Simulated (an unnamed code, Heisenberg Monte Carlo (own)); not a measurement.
**LiTiTe2: checking a spin model with pencil and paper**

Task: from a short table of exchange couplings for LiTiTe2, derive the molecular field and what follows from it.

Program: the unnamed code. Level of theory: PBEsol with U = 1.8 eV on Ti d; plane-wave spin-polarised DFT, collinear, default PAW files, exchange couplings from one run's states. Results are calculated unless marked as measured.

In doubt: couplings from runs with rigid moments are approximate, which bears on exchange couplings and what follows from them.

### Step 1. Starting point

The structure is trigonal, space group P-3m1 (No. 164). Conventional cell: a = 4.002 Å, b = 4.002 Å, c = 6.879 Å, α = 90.00°, β = 90.00°, γ = 120.00°. Nearest to Li lie 6 Te at 2.93 Å. Nearest to Ti lie 6 Te at 2.83 Å. Te has 3 Ti at 2.83 Å and 3 Li at 2.93 Å nearest. Farther neighbours and most contacts between anions are not listed.

### Step 2. What the run gave

Contents of input.yaml:

```yaml
crystal:
  lattice:
    - [4.0021455302, 0.0, 0.0]
    - [-2.0010727651, 3.4659596988, 0.0]
    - [0.0, 0.0, 6.87854798]
  atoms:
    - { symbol: Li, position: [0.0, 0.0, 0.5] }
    - { symbol: Ti, position: [0.0, 0.0, 0.0], spin: 0.9 }
    - { symbol: Te, position: [0.33333333, 0.66666667, 0.23863635] }
    - { symbol: Te, position: [0.66666667, 0.33333333, 0.76136365] }
magnetization:
  spin_polarized: true
kpoints:
  mp_grid: { grid: [8, 8, 4] }
  band_path:
    path:
      - [0.0, 0.0, 0.0]
      - [0.5, 0.0, 0.0]
      - [0.3333333333, 0.3333333333, 0.0]
      - [0.0, 0.0, 0.0]
      - [0.0, 0.0, 0.5]
      - [0.5, 0.0, 0.5]
      - [0.3333333333, 0.3333333333, 0.5]
    npoints: 11
hamiltonian:
  xc: pbesol
  hubbard:
    sites: [{ species: Ti, l: d, u_eff: 1.8, starting_ns: occupation_matrices }]
scf:
  occupations: { method: fermi_dirac, width: 0.05 }
  lower_state_search: "off"
output:
  write_bands: true
  eigenstates:
    nscf_kmesh: { grid: [10, 10, 6] }
    top_band: c48
    exchange_couplings: { magnetic: [{ species: Ti }] }
checkpoint:
  read: ground.run
```

Command:

```
dft run input.yaml --threads 2 --pin off --max-ram 5120MiB --backend cpu --events-out ev --progress --plain --runs-dir out
```

Numbers of over 12 decimals in the logs are rounded to 6 here.

The program printed:

```text
[...]
k-point 0 ↑: bands = [... 20 lower, 8.1883, 8.6129, 9.0883, 9.0883, 9.4922, 9.4922, 11.4784, 11.4784, ... 1 higher]
  k-point 1 ↑: bands = [... 20 lower, 7.3237, 8.6964, 9.0404, 9.0404, 9.4835, 9.4835, 11.5610, 11.5610, ... 1 higher]
  k-point 2 ↑: bands = [... 20 lower, 6.9647, 8.7002, 8.9958, 8.9958, 9.4715, 9.4715, 11.6495, 11.6495, ... 1 higher]
  k-point 34 ↓: bands = [... 20 lower, 6.0056, 7.1275, 7.2390, 10.3248, 10.6307, 11.1690, 11.3967, 12.0702, ... 1 higher]
Occupation matrices written to <dir>
[key lines of the parts left out:]
SCF converged after 11 iterations
Magnetization: 1.0004 μB (24.0002 up, 22.9998 down)
Free energy (F): -16481.686221 eV
Fermi energy:    9.276571 eV
```

Run time: 11 min. Hardware: 2 threads of Arm Neoverse V2, shared host; peak memory 2.2 GiB.

This run about the ferromagnetic state, at constrained moments, gave the couplings below. The convention is E = −Σ J_ij e_i·e_j over ordered pairs of unit vectors, so every pair counts twice and J > 0 favours parallel moments. The Ti atoms that carry the moments see the same couplings, so one of them stands for all; s is +1 for neighbours whose moment is parallel in this state and −1 for opposed ones.

```csv
distance (Å),neighbours z,s,J (meV)
4.00,6,+1,2.48
6.88,2,+1,0.273
6.93,6,+1,0.11
7.96,12,+1,0.0738
8.00,6,+1,0.154
9.77,6,+1,-0.0782
9.77,6,+1,-0.0626
```

Shells beyond 9.77 Å are left out: from this cut on the running sum stays, over the next shells, within 2.5 % of the sum out to 10.6 Å, so closeness to the program's value is partly built in; the exercise shows the formula.

### Step 3. Mean-field temperature

In mean field each spin sees h = 2 J₀ m along its own direction, with J₀ = Σ z s J (the 2 comes from counting each pair twice). For classical unit spins m = coth x − 1/x with x = h/k_BT, which is x/3 for small x, so order sets in at k_BT = 2 J₀/3.

| distance (Å) | z × s × J | term (meV) | running J₀ (meV) | 2 J₀/3k_B (K) |
| --- | --- | --- | --- | --- |
| 4.00 | 6 × (+1) × (2.48) | 14.9 | 14.9 | 115 |
| 6.88 | 2 × (+1) × (0.273) | 0.546 | 15.4 | 119 |
| 6.93 | 6 × (+1) × (0.11) | 0.66 | 16.1 | 124 |
| 7.96 | 12 × (+1) × (0.0738) | 0.886 | 17.0 | 131 |
| 8.00 | 6 × (+1) × (0.154) | 0.924 | 17.9 | 138 |
| 9.77 | 6 × (+1) × (-0.0782) | -0.469 | 17.4 | 135 |
| 9.77 | 6 × (+1) × (-0.0626) | -0.376 | 17.1 | 132 |

With k_B = 0.08617 meV/K: T = 2 × 17.05 / (3 × 0.08617) = 132 K. The program, summing all shells, gives 135 K.

### Step 4. Spin waves

A small precession e_i ∝ exp(iq·R_i) about the ferromagnet obeys ħω(q) = (2g/μ)[J(0) − J(q)], without damping, with g = 2, μ = 1.002 the moment in Bohr magnetons that a rotation carries, and J(q) = Σ J cos(q·R). At the point K, q = (0.333, 0.333, 0.000) in fractions of the reciprocal vectors:

| distance (Å) | z | Σ cos(q·R) | (z − Σ cos) × J (meV) |
| --- | --- | --- | --- |
| 4.00 | 6 | -3.00 | 22.3 |
| 6.88 | 2 | 2.00 | 0 |
| 6.93 | 6 | 6.00 | 8.7e-8 |
| 7.96 | 12 | -6.00 | 1.33 |
| 8.00 | 6 | -3.00 | 1.39 |
| 9.77 | 6 | 6.00 | -6.2e-8 |
| 9.77 | 6 | 6.00 | -4.9e-8 |

The sum is 25.0 meV, so ħω = 4 × 25.03 / 1.002 = 100.0 meV. The program's branch has 101 meV there.

### Step 5. A check against total energies

The energy of a collinear order is −Σ z s J a spin, with the signs s of that order. Summed by program over every pair out to 10.6 Å, against the free energies of self-consistent runs at a smearing of 0.05 eV (meV a magnetic atom, above «ferro +»; q in fractions of the reciprocal vectors of the smallest cell):

| typed order | from the couplings | self-consistent | largest moment (μB) |
| --- | --- | --- | --- |
| antiferro q=(0,1/2,0) +− | 20.8 | 17.3 | 0.86 |

### Step 6. Results

```
J₀ from the table                       : 17.1 meV
mean-field temperature by hand          : 132 K
mean-field temperature of the program   : 135 K
magnon at K, by hand and by the program : 100.0 and 101 meV
```

In words: The table gives J₀ = 17.1 meV and a mean-field temperature of 132 K, 2.1 % from the program's value. Summed by distance, the neighbours at 4.00 Å support the order most, with 14.9 meV. The couplings miss the energies of the other orders by up to 20 %; leaving out the last 1 Å of pairs moves the sums by up to 1.13 meV. Fluctuations lower the estimate: 84.1 K by Tyablikov and 85.8 K by Monte Carlo (own code), smoothed heat-capacity peak, against 135 K in mean field.

What this leaves open: In sibling runs with other settings (the functional and the kind of rotation; 1 of 4 at rigid moments) the mean-field temperature, where this order stays the lowest by its couplings, runs from 81.1 to 186 K. This exercise is set only for crystals whose listed pairs give the program's mean-field value within 4 %, so that agreement is no test of the method. Temperatures are for classical spins of fixed length. The cell is a computed entry of a database, at its computed volume; whether it is the phase that this substance takes at low temperature was not checked, so the results belong to this structure alone. The program's own search for lower states was off in the run that this rests on.

[Logs and program files are shortened in this print: banners, set-up blocks, solver, clock and traceback lines can be left out without a mark of their own.]

[Logs are printed without paths, hosts, clocks, repeated set-up lines and the standing remarks that a program may print on its own settings, such as how far it seeks lower states.]

[Hosts, paths, dates, database ids (printed as entryN), source tags and the programs' standing remarks are cut or masked in the printed files.]

[Where a cell is said to come from a database of computed structures, the database is the Materials Project.]
